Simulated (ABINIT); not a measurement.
RbCl (Pm-3m), treated twice.

The structure is cubic, space group Pm-3m (No. 221). Conventional cell: a = 3.936 Å, b = 3.936 Å, c = 3.936 Å, α = 90.00°, β = 90.00°, γ = 90.00°. Rb has 8 Cl at 3.41 Å nearest. Cl has 8 Rb at 3.41 Å nearest. Farther neighbours and most contacts between anions are not listed.

```
Rb Cl
1.0
     3.93597    0.00000    0.00000
     0.00000    3.93597    0.00000
     0.00000    0.00000    3.93597
Rb Cl
1 1
Direct
  0.00000 0.00000 0.00000
  0.50000 0.50000 0.50000
```

The cell and positions are those that the Materials Project relaxed with its own functionals (PBE, PBE+U or r2SCAN), kept fixed. This is not the form that RbCl usually takes at ambient conditions.

The first (ABINIT, G0W0 on LDA, norm-conserving files, 2×2×2 mesh, 48 bands, screening to 106.1 eV, Godby-Needs plasmon pole) moved the gap on the mesh from 4.52 eV to 7.26 eV.

Q: What gap does the second give (ABINIT, evGW on LDA, norm-conserving files, 2×2×2 mesh, 48 bands, screening to 106.1 eV, Godby-Needs plasmon pole, carried to self-consistency)?

8.42 eV, that is +1.16 eV from the first. Updating W too weakens the screening and widens the gap further.

The 2×2×2 mesh is coarse for this cell, which bears on the long-range parts of exchange and screening.

In the updated screening the q = 0 part is built from Kohn-Sham bands under a rigid shift, the other q from the quasiparticle levels.

Wall times in the study that this comes from, which may hold more runs than are used here (ABINIT, LDA, RbCl, 2 atoms, cutoff 24 Ha), all on 4 MPI ranks of Arm Neoverse V2, shared host:

| run | k-mesh | bands | screening cutoff | frequencies | runs | wall time |
| --- | --- | --- | --- | --- | --- | --- |
| SCF | 6×6×6 | – | – | – | 1 | 5.1 s |
| states at fixed density | 2×2×2 | 52 | – | – | 1 | 4.8 s |
| screening | 2×2×2 | 48 | 3.9 Ha | plasmon pole | 1 | 2.4 s |
| G0W0 self-energy | 2×2×2 | 48 | 3.9 Ha | plasmon pole | 1 | 2.7 s |
| screening, one cycle | 2×2×2 | 48 | 3.9 Ha | plasmon pole | 6 | 2.1 to 2.2 s each |
| evGW self-energy, one cycle | 2×2×2 | 48 | 3.9 Ha | plasmon pole | 3 | 5.7 s each |

Each time is that of one step. Some steps read the files of earlier runs, which need not all be listed here.

[Paths, hosts, dates, memory and timing lines, banners, echoed tables and standing remarks are left out of the program output.]

[Logs are printed without paths, hosts, clocks, repeated set-up lines and the standing remarks that a program may print on its own settings, such as how far it seeks lower states.]

[Runs of the session that timed out or met a known fault of the program may be left out.]

[Hosts, paths, dates, database ids (printed as entryN), source tags and the programs' standing remarks are cut or masked in the printed files.]

[G0W0 gaps are taken among the corrected bands and points alone; a level outside them can change the order at an edge.]

[Where the unnamed code stands beside ABINIT at settings called matched, ABINIT's density can come from a denser mesh and the files from another edition; pairs whose starting gaps differed by over 0.03 eV were left out, so agreement reads better than it is.]
